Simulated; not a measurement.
**Sr (Fm-3m, 1 atom in the cell): converging a phonon calculation**

Aim: how dense must the meshes and how high the cutoff be for the phonons of Sr (Fm-3m, 1 atom in the cell)?

Program: an electronic-structure code. Level of theory: DFT PBE, scalar-relativistic, plane waves, PAW. Results are calculated unless marked as measured.

Most raw output is cut from this account.

## (1) Starting point

The structure is cubic, space group Fm-3m (No. 225). The conventional cell has a = 6.026 Å, b = 6.026 Å, c = 6.026 Å, α = 90.00°, β = 90.00°, γ = 90.00°. Nearest to Sr lie 12 Sr at 4.26 Å.

## (2) Relaxing to small forces for the phonons

Phonons need a cell at rest on their own settings, so the relaxation is repeated with tight tolerances on forces and stress on the k mesh and occupations of the first response run.

File input.yaml:

```yaml
crystal:
  lattice:
    - [0.0, 3.0128200973, 3.0128200973]
    - [3.0128200973, 0.0, 3.0128200973]
    - [3.0128200973, 3.0128200973, 0.0]
  atoms:
    - { symbol: Sr, position: [0.0, 0.0, 0.0] }
kpoints:
  mp_grid: { grid: [12, 12, 12] }
hamiltonian:
  xc: pbe
scf:
  occupations: { method: methfessel_paxton, width: 0.2 }
output:
  forces: true
  stress: true
  eigenvalues: true
relax:
  adjacent_minimum: "off"
  f_tol: 0.001
  max_steps: 60
  cell: { stress_tol: 0.01 }
```

On the command line:

```
dft run input.yaml --threads 4 --pin off --max-ram 7168MiB --backend cpu --events-out ev --progress --plain --runs-dir out
```

Run time: 1.9 s. Hardware: 4 threads of Arm Neoverse V2, shared host; peak memory 0.33 GiB.

Little changed from the start: no atom moved by 0.005 Å and no cell edge by 0.1 %.

This step gave:

```yaml
pressure: 3.22e-5 GPa
volume_per_atom: 54.82 Å³
gap_on_the_k_mesh: 0 eV
```

The forces vanish by symmetry and the pressure is 0.000 GPa, within the tolerances set. The cell now holds 54.82 Å³/atom.

## (3) Phonons on a q mesh

Stability and thermal properties need the whole zone. Linear response on a 4×4×4 q mesh gives force constants as far as a supercell of that size would.

File input.yaml:

```yaml
crystal:
  lattice:
    - [0.0, 3.015089922, 3.015089922]
    - [3.015089922, 0.0, 3.015089922]
    - [3.015089922, 3.015089922, 0.0]
  atoms:
    - { symbol: Sr, position: [0.0, 0.0, 0.0] }
kpoints:
  mp_grid: { grid: [12, 12, 12] }
hamiltonian:
  xc: pbe
scf:
  occupations: { method: methfessel_paxton, width: 0.2 }
output:
  eigenvalues: true
phonons:
  method: dfpt
  qmesh: [4, 4, 4]
  temperatures: { t_max: 1000, t_step: 50 }
  qpath:
    path:
      - [[0.0, 0.0, 0.0], [0.5, 0.0, 0.5], [0.625, 0.25, 0.625]]
      - [[0.375, 0.375, 0.75], [0.0, 0.0, 0.0], [0.5, 0.5, 0.5], [0.5, 0.25, 0.75], [0.5, 0.0, 0.5]]
    npoints: 10
```

The job ended after 60 s (4 threads; peak memory 1.9 GiB).

Numbers from this step:

```
sum-rule residual before enforcement                    : 6.23e-5 eV/Å²
lowest frequency on the path                            : 0 cm⁻¹
highest frequency on the path or at a solved wavevector : 102.8 cm⁻¹
mean frequency                                          : 68.5 cm⁻¹
Debye temperature (second moment)                       : 132 K
logarithmic mean frequency                              : 65.1 cm⁻¹
lowest mode on the q mesh (acoustic modes at Γ apart)   : 32.49 cm⁻¹
zero-point energy per atom                              : 12.75 meV
heat capacity at 300 K                                  : 24.70 J/(mol atoms K)
vibrational entropy at 300 K                            : 54.09 J/(mol atoms K)
```

Frequencies (cm⁻¹) solved at each irreducible wavevector; negative means imaginary. Frequencies by wavevector, by row:

```tsv
q in reciprocal lattice units	star	mode 1	mode 2	mode 3
0 0 0	1	0	0	0
0 0 0.25	8	32.5	32.5	69.5
0 0 -0.5	4	48.6	48.6	94.7
0 0.25 0.25	6	54.9	54.9	67.6
0 0.25 -0.5	24	64.1	71.2	94.1
0 0.25 -0.25	12	44.5	74.8	83.2
0 -0.5 -0.5	3	77.5	77.5	102.8
0.25 -0.5 -0.25	6	66.7	91.4	91.4
```

Interpolated from a 4×4×4 q mesh. The phonon branches at the labelled points (cm⁻¹):

```tsv
point	branch 1	branch 2	branch 3
Γ	0	0	0
halfway	55	55	68
X	78	78	103
halfway	75	79	101
U	68	83	96
jump to K	68	83	96
halfway	31	59	74
Γ	0	0	0
halfway	32	32	70
L	49	49	95
halfway	57	73	94
W	67	91	91
halfway	72	82	100
X	78	78	103
```

Symmetry leaves 8 wavevectors to solve. The lowest mode among them, the acoustic zeros apart, lies at q = (0, 0, 0.25) and is real, 32.5 cm⁻¹.

## (4) Another q mesh, q mesh 2×2×2

The q mesh is changed to 2×2×2, to see how far the force constants must reach.

input.yaml: that of step 3 with these lines changed.

```diff
@@ -17,3 +17,3 @@
   method: dfpt
-  qmesh: [4, 4, 4]
+  qmesh: [2, 2, 2]
   temperatures: { t_max: 1000, t_step: 50 }
```

Elapsed: 10 s, on 4 threads; peak memory 0.81 GiB; 39 s of CPU time.

Numbers from this step:

```yaml
mean_frequency: 69 cm⁻¹
debye_temperature_second_moment: 133 K
logarithmic_mean_frequency: 65.9 cm⁻¹
lowest_mode_on_the_q_mesh_acoustic_modes_at_gamma_apart: 48.62 cm⁻¹
zero_point_energy_per_atom: 12.83 meV
vibrational_entropy_at_300_k: 53.77 J/(mol atoms K)
```

Frequencies (cm⁻¹) solved at each irreducible wavevector; negative means imaginary. Frequencies by wavevector, by row:

```tsv
q in reciprocal lattice units	star	mode 1	mode 2	mode 3
0 0 0	1	0	0	0
0 0 -0.5	4	48.6	48.6	94.7
0 -0.5 -0.5	3	77.5	77.5	102.8
```

Interpolated from a 2×2×2 q mesh, rough between the solved points. The phonon branches at the labelled points (cm⁻¹):

```tsv
point	branch 1	branch 2	branch 3
Γ	0	0	0
halfway	51	51	70
X	78	78	103
halfway	76	80	100
U	71	85	94
jump to K	71	85	94
halfway	40	54	73
Γ	0	0	0
halfway	34	34	67
L	49	49	95
halfway	61	72	93
W	75	89	89
halfway	76	81	99
X	78	78	103
```

The mean frequency is 69.0 cm⁻¹, +0.5 cm⁻¹ against the base run.

The highest branch reaches 103 cm⁻¹ on this path, at X. No branch goes imaginary on this path.

## (5) Another q mesh, q mesh 3×3×3

The q mesh is changed to 3×3×3, to see how far the force constants must reach.

input.yaml: that of step 4 with these lines changed.

```diff
@@ -17,3 +17,3 @@
   method: dfpt
-  qmesh: [2, 2, 2]
+  qmesh: [3, 3, 3]
   temperatures: { t_max: 1000, t_step: 50 }
```

Elapsed: 27 s, on 4 threads; peak memory 1.2 GiB.

Frequencies (cm⁻¹) solved at each irreducible wavevector; negative means imaginary. Frequencies by wavevector, by row:

```tsv
q in reciprocal lattice units	star	mode 1	mode 2	mode 3
0 0 0	1	0	0	0
0 0 0.3333	8	41.1	41.1	83.5
0 0.3333 0.3333	6	67.2	67.2	86.1
0 0.3333 -0.3333	12	60.7	84.1	90.6
```

The mean frequency is 68.5 cm⁻¹, +0.0 cm⁻¹ against the base run.

## (6) Another q mesh, q mesh 6×6×6

The q mesh is changed to 6×6×6, to see how far the force constants must reach.

input.yaml: that of step 5 with these lines changed.

```diff
@@ -17,3 +17,3 @@
   method: dfpt
-  qmesh: [3, 3, 3]
+  qmesh: [6, 6, 6]
   temperatures: { t_max: 1000, t_step: 50 }
```

Elapsed: 3.1 min, on 4 threads; peak memory 1.9 GiB.

Frequencies (cm⁻¹) solved at each irreducible wavevector; negative means imaginary. Frequencies by wavevector, by row:

```tsv
q in reciprocal lattice units	star	mode 1	mode 2	mode 3
0 0 0	1	0	0	0
0 0 0.1667	8	22	22	50
0 0 0.3333	8	41.1	41.1	83.5
0 0 -0.5	4	48.6	48.6	94.7
0 0.1667 0.1667	6	38.2	38.2	44.6
0 0.1667 0.3333	24	48.4	53.4	78.5
0 0.1667 -0.5	24	56.9	61.4	93.5
0 0.1667 -0.3333	24	45.6	66	88.7
0 0.1667 -0.1667	12	28	53.6	69.2
0 0.3333 0.3333	6	67.2	67.2	86.1
0 0.3333 -0.5	24	70.8	76.8	97
0 0.3333 -0.3333	12	60.7	84.1	90.6
0 -0.5 -0.5	3	77.5	77.5	102.8
0.1667 0.3333 -0.5	24	56.6	75.8	87.9
0.1667 0.3333 -0.3333	24	61.6	82.1	92.6
0.1667 -0.5 -0.3333	12	69.2	84.8	97.3
```

The mean frequency is 68.5 cm⁻¹, +0.0 cm⁻¹ against the base run.

## (7) The series together

Times are for 4 threads of Arm Neoverse V2, shared host. Results by setting:

```tsv
no.	q mesh	k-mesh	mean frequency (cm⁻¹)	zero-point energy per atom (meV)	lowest frequency on the path (cm⁻¹)	time	memory (GiB)
1	2×2×2	12×12×12	69	12.83	0	10 s	0.81
2	3×3×3	12×12×12	68.5	12.74	0	27 s	1.2
3	6×6×6	12×12×12	68.5	12.74	0	3.1 min	1.9
```

The runs together. The phonon density of states by wavenumber; read off at these points; values in 1/cm⁻¹/cell:

```tsv
wavenumber (cm⁻¹)	2×2×2, 12×12×12	3×3×3, 12×12×12	6×6×6, 12×12×12
2.50	3.0e-5	3.0e-5	4.0e-5
5.00	1.4e-4	1.1e-4	1.7e-4
7.50	3.0e-4	2.4e-4	8.7e-4
10.00	7.7e-4	6.6e-4	0.00137
12.50	0.00124	0.00116	0.00193
15.00	0.00183	0.00172	0.00284
17.50	0.00269	0.00254	0.00363
20.00	0.00353	0.00343	0.00445
22.50	0.00451	0.00427	0.00556
25.00	0.00563	0.00553	0.00673
27.50	0.00704	0.00695	0.00805
30.00	0.00857	0.00869	0.00986
32.50	0.0105	0.0107	0.0117
35.00	0.0124	0.0130	0.0138
37.50	0.0147	0.0158	0.0162
40.00	0.0178	0.0192	0.0190
42.50	0.0212	0.0240	0.0228
45.00	0.0259	0.0311	0.0271
47.50	0.0327	0.0419	0.0333
50.00	0.0434	0.0436	0.0432
52.50	0.0448	0.0463	0.0455
55.00	0.0467	0.0482	0.0477
57.50	0.0482	0.0506	0.0506
60.00	0.0502	0.0532	0.0530
62.50	0.0521	0.0565	0.0558
65.00	0.0541	0.0594	0.0588
65.50	0.0544	0.0597	0.0590
67.50	0.0562	0.0536	0.0512
70.00	0.0585	0.0484	0.0465
72.50	0.0612	0.0464	0.0453
74.50	0.0629	0.0456	0.0441
75.00	0.0592	0.0455	0.044
77.50	0.0454	0.0485	0.0455
80.00	0.0456	0.0477	0.0479
82.50	0.0453	0.0474	0.0498
85.00	0.0435	0.0405	0.0430
87.50	0.0373	0.0389	0.0432
90.00	0.0675	0.0502	0.0518
92.50	0.108	0.0928	0.104
93.50	0.0983	0.100	0.122
95.00	0.0334	0.0482	0.0438
97.50	0.0161	0.0189	0.0214
100.00	0.00976	0.0128	0.0129
102.50	0.00116	0.00701	0.00171
```

The runs together, line C_V. Table of C_V by temperature; values in J/mol-atom/K:

```tsv
temperature (K)	2×2×2, 12×12×12	3×3×3, 12×12×12	6×6×6, 12×12×12
0	0	0	0
50	18.0	18.1	18.1
100	22.9	22.9	22.9
150	24.0	24	24.0
200	24.4	24.4	24.4
250	24.6	24.6	24.6
300	24.7	24.7	24.7
350	24.8	24.8	24.8
400	24.8	24.8	24.8
450	24.8	24.8	24.8
500	24.9	24.9	24.9
550	24.9	24.9	24.9
600	24.9	24.9	24.9
650	24.9	24.9	24.9
700	24.9	24.9	24.9
750	24.9	24.9	24.9
800	24.9	24.9	24.9
850	24.9	24.9	24.9
900	24.9	24.9	24.9
950	24.9	24.9	24.9
1000	24.9	24.9	24.9
```

## (8) Another k mesh, k-mesh 4×4×4, q mesh 2×2×2

The k mesh is changed to 4×4×4 on a small fixed q mesh, to find the coarsest that serves.

input.yaml: that of step 6 with these lines changed.

```diff
@@ -8,3 +8,3 @@
 kpoints:
-  mp_grid: { grid: [12, 12, 12] }
+  mp_grid: { grid: [4, 4, 4] }
 hamiltonian:
@@ -17,3 +17,3 @@
   method: dfpt
-  qmesh: [6, 6, 6]
+  qmesh: [2, 2, 2]
   temperatures: { t_max: 1000, t_step: 50 }
```

It took 1.5 s on 4 threads; peak memory 0.38 GiB.

The run finished; it serves as a test, and its numbers are not taken as the result.

## (9) Another k mesh, k-mesh 6×6×6, q mesh 2×2×2

The k mesh is changed to 6×6×6 on a small fixed q mesh, to find the coarsest that serves.

input.yaml: that of step 8 with these lines changed.

```diff
@@ -8,3 +8,3 @@
 kpoints:
-  mp_grid: { grid: [4, 4, 4] }
+  mp_grid: { grid: [6, 6, 6] }
 hamiltonian:
```

It took 2.4 s on 4 threads; peak memory 0.45 GiB.

The run finished; it serves as a test, and its numbers are not taken as the result.

## (10) Another k mesh, k-mesh 8×8×8, q mesh 2×2×2

The k mesh is changed to 8×8×8 on a small fixed q mesh, to find the coarsest that serves.

input.yaml: that of step 9 with these lines changed.

```diff
@@ -8,3 +8,3 @@
 kpoints:
-  mp_grid: { grid: [6, 6, 6] }
+  mp_grid: { grid: [8, 8, 8] }
 hamiltonian:
```

Elapsed: 4 s, on 4 threads; peak memory 0.54 GiB; 15 s of CPU time.

Against step 4 (now k-mesh 8×8×8), the lowest mode on the q mesh (acoustic modes at Γ apart) goes from 48.6 cm⁻¹ to 49.2 cm⁻¹.

## (11) Another k mesh, q mesh 2×2×2

The k mesh is changed to 12×12×12 on a small fixed q mesh, to find the coarsest that serves.

input.yaml: that of step 10 with these lines changed.

```diff
@@ -8,3 +8,3 @@
 kpoints:
-  mp_grid: { grid: [8, 8, 8] }
+  mp_grid: { grid: [12, 12, 12] }
 hamiltonian:
```

It took 10 s on 4 threads; peak memory 0.81 GiB; 39 s of CPU time.

Frequencies (cm⁻¹) solved at each irreducible wavevector; negative means imaginary. Frequencies by wavevector, by row:

```tsv
q in reciprocal lattice units	star	mode 1	mode 2	mode 3
0 0 0	1	0	0	0
0 0 -0.5	4	48.6	48.6	94.7
0 -0.5 -0.5	3	77.5	77.5	102.8
```

## (12) Another k mesh, k-mesh 18×18×18, q mesh 2×2×2

The k mesh is changed to 18×18×18 on a small fixed q mesh, to find the coarsest that serves.

input.yaml: that of step 11 with these lines changed.

```diff
@@ -8,3 +8,3 @@
 kpoints:
-  mp_grid: { grid: [12, 12, 12] }
+  mp_grid: { grid: [18, 18, 18] }
 hamiltonian:
```

The job ended after 31 s (4 threads; peak memory 1.7 GiB).

## (13) The series together

Times are for 4 threads of Arm Neoverse V2, shared host. Results by setting:

```tsv
no.	k-mesh	lowest mode on the q mesh (acoustic modes at Γ apart) (cm⁻¹)	highest frequency on the path or at a solved wavevector (cm⁻¹)	time	memory (GiB)
1	8×8×8	49.22	103.2	4 s	0.54
2	12×12×12	48.62	102.8	10 s	0.81
3	18×18×18	48.58	102.8	31 s	1.7
```

The runs together. Phonon density of states against wavenumber; read off at these points; values in 1/cm⁻¹/cell:

```tsv
wavenumber (cm⁻¹)	8×8×8	12×12×12	18×18×18
0.5	0	0	0
3.5	7.0e-5	7.0e-5	7.0e-5
6.5	2.3e-4	2.3e-4	2.3e-4
8.5	4.0e-4	4.2e-4	4.2e-4
11.5	0.00105	0.00106	0.00107
14.5	0.00165	0.00169	0.00169
17.5	0.00264	0.00269	0.0027
19.5	0.00326	0.00334	0.00335
22.5	0.00443	0.00451	0.00452
25.5	0.00577	0.00589	0.00591
28.5	0.00751	0.00764	0.00766
31.5	0.00942	0.00963	0.00966
33.5	0.0110	0.0112	0.0113
36.5	0.0135	0.0137	0.0138
39.5	0.0168	0.0172	0.0172
42.5	0.0206	0.0212	0.0212
45.5	0.0262	0.0269	0.0270
47.5	0.0312	0.0327	0.0328
50.5	0.0440	0.0437	0.0437
53.5	0.0459	0.0457	0.0457
56.5	0.0479	0.0475	0.0475
58.5	0.0494	0.0490	0.0490
61.5	0.0520	0.0513	0.0513
64.5	0.0545	0.0537	0.0538
67.5	0.0570	0.0562	0.0562
70.5	0.0601	0.0588	0.0589
72.5	0.0630	0.0612	0.0613
74.5	0.0647	0.0629	0.0628
75.5	0.0571	0.0555	0.0554
78.5	0.0471	0.0455	0.0457
81.5	0.0476	0.0451	0.0453
84.5	0.0470	0.0438	0.0441
86.5	0.0416	0.0374	0.0376
89.5	0.0656	0.0573	0.0583
91.5	0.118	0.0907	0.0930
92.5	0.0956	0.108	0.112
95.5	0.0218	0.0231	0.0229
97.5	0.0159	0.0161	0.0161
100.5	0.00913	0.00856	0.00864
103.5	2.0e-5	-	0
```

The runs together, line C_V. C_V, 8×8×8 = 12×12×12 = 18×18×18 against temperature:

```tsv
temperature (K)	C_V, 8×8×8 = 12×12×12 = 18×18×18 (J/mol-atom/K)
0	0
50	18.0
100	22.9
150	24.0
200	24.4
250	24.6
300	24.7
350	24.8
400	24.8
450	24.8
500	24.9
550	24.9
600	24.9
650	24.9
700	24.9
750	24.9
800	24.9
850	24.9
900	24.9
950	24.9
1000	24.9
```

## (14) Another cutoff, cutoff 170 eV, q mesh 2×2×2

The cutoff is set to 170 eV on a small fixed q mesh.

input.yaml: that of step 12 with these lines changed.

```diff
@@ -8,3 +8,3 @@
 kpoints:
-  mp_grid: { grid: [18, 18, 18] }
+  mp_grid: { grid: [12, 12, 12] }
 hamiltonian:
@@ -24 +24,3 @@
     npoints: 10
+basis:
+  ecutwfc: 170
```

Elapsed: 3.3 s, on 4 threads; peak memory 0.43 GiB; 12 s of CPU time.

The run finished; it serves as a test, and its numbers are not taken as the result.

## (15) Another cutoff, cutoff 230 eV, q mesh 2×2×2

The cutoff is set to 230 eV on a small fixed q mesh.

input.yaml: that of step 14 with these lines changed.

```diff
@@ -25,2 +25,2 @@
 basis:
-  ecutwfc: 170
+  ecutwfc: 230
```

Wall time 5.3 s (4 threads); peak memory 0.5 GiB.

The run finished; it serves as a test, and its numbers are not taken as the result.

## (16) Another cutoff, cutoff 290 eV, q mesh 2×2×2

The cutoff is set to 290 eV on a small fixed q mesh.

input.yaml: that of step 15 with these lines changed.

```diff
@@ -25,2 +25,2 @@
 basis:
-  ecutwfc: 230
+  ecutwfc: 290
```

It took 5.9 s on 4 threads; peak memory 0.57 GiB.

The run finished; it serves as a test, and its numbers are not taken as the result.

## (17) Another cutoff, cutoff 360 eV, q mesh 2×2×2

The cutoff is set to 360 eV on a small fixed q mesh.

input.yaml: that of step 16 with these lines changed.

```diff
@@ -25,2 +25,2 @@
 basis:
-  ecutwfc: 290
+  ecutwfc: 360
```

It took 9.6 s on 4 threads; peak memory 0.7 GiB; 36 s of CPU time.

## (18) Another cutoff, cutoff 550 eV, q mesh 2×2×2

The cutoff is set to 550 eV on a small fixed q mesh.

input.yaml: that of step 17 with these lines changed.

```diff
@@ -25,2 +25,2 @@
 basis:
-  ecutwfc: 360
+  ecutwfc: 550
```

It took 18 s on 4 threads; peak memory 1 GiB; 68 s of CPU time.

Frequencies (cm⁻¹) solved at each irreducible wavevector; negative means imaginary. Frequencies by wavevector, by row:

```tsv
q in reciprocal lattice units	star	mode 1	mode 2	mode 3
0 0 0	1	0	0	0
0 0 -0.5	4	48.6	48.6	94.7
0 -0.5 -0.5	3	77.5	77.5	102.8
```

Against step 4 (now cutoff 550 eV), the highest frequency on the path or at a solved wavevector stays at 103 cm⁻¹.

## (19) Results

```
mean frequency, q mesh 2×2×2                                           : 69.0 cm⁻¹
mean frequency, q mesh 3×3×3                                           : 68.5 cm⁻¹
mean frequency, q mesh 6×6×6                                           : 68.5 cm⁻¹
lowest mode on the q mesh (acoustic modes at Γ apart), k-mesh 4×4×4    : 42.7 cm⁻¹
lowest mode on the q mesh (acoustic modes at Γ apart), k-mesh 6×6×6    : 47.4 cm⁻¹
lowest mode on the q mesh (acoustic modes at Γ apart), k-mesh 8×8×8    : 49.2 cm⁻¹
lowest mode on the q mesh (acoustic modes at Γ apart), k-mesh 12×12×12 : 48.6 cm⁻¹
lowest mode on the q mesh (acoustic modes at Γ apart), k-mesh 18×18×18 : 48.6 cm⁻¹
lowest mode on the q mesh (acoustic modes at Γ apart), cutoff 170 eV   : 48.9 cm⁻¹
lowest mode on the q mesh (acoustic modes at Γ apart), cutoff 230 eV   : 47.8 cm⁻¹
lowest mode on the q mesh (acoustic modes at Γ apart), cutoff 290 eV   : 48.5 cm⁻¹
lowest mode on the q mesh (acoustic modes at Γ apart), cutoff 360 eV   : 48.6 cm⁻¹
lowest mode on the q mesh (acoustic modes at Γ apart), cutoff 550 eV   : 48.6 cm⁻¹
```

In words: Over the whole q mesh series, coarse runs included, the mean frequency runs from 68.5 to 69.0 cm⁻¹; from 2×2×2 on it stays within 0.5 cm⁻¹ of the finest run (6×6×6), against a tolerance of 1.0. Over the whole k mesh series, coarse runs included, the lowest mode on the q mesh (acoustic modes at Γ apart) runs from 42.7 to 49.2 cm⁻¹; from 12×12×12 on all solved modes stay within 0.2 cm⁻¹ of the finest run (18×18×18), against a tolerance of 1.0. Over the whole cutoff series, coarse runs included, the lowest mode on the q mesh (acoustic modes at Γ apart) runs from 47.8 to 48.9 cm⁻¹; from 170 eV on all solved modes stay within 0.8 cm⁻¹ of the finest run (550 eV), against a tolerance of 1.0. All runs share the cell relaxed at the base settings, which is not exactly at rest under another k mesh or cutoff. With no gap, or one that is small against the smearing, the frequencies hang on the k mesh and the smearing, most of all near Kohn anomalies. A phonon run warned that its eigensolver left some bands unconverged in a pass. These are harmonic frequencies at zero temperature: anharmonic shifts, linewidths and thermal expansion are left out.

[Logs are printed without paths, hosts, clocks, repeated set-up lines and the standing remarks that a program may print on its own settings, such as how far it seeks lower states.]

[Hosts, paths, dates, database ids (printed as entryN), source tags and the programs' standing remarks are cut or masked in the printed files.]
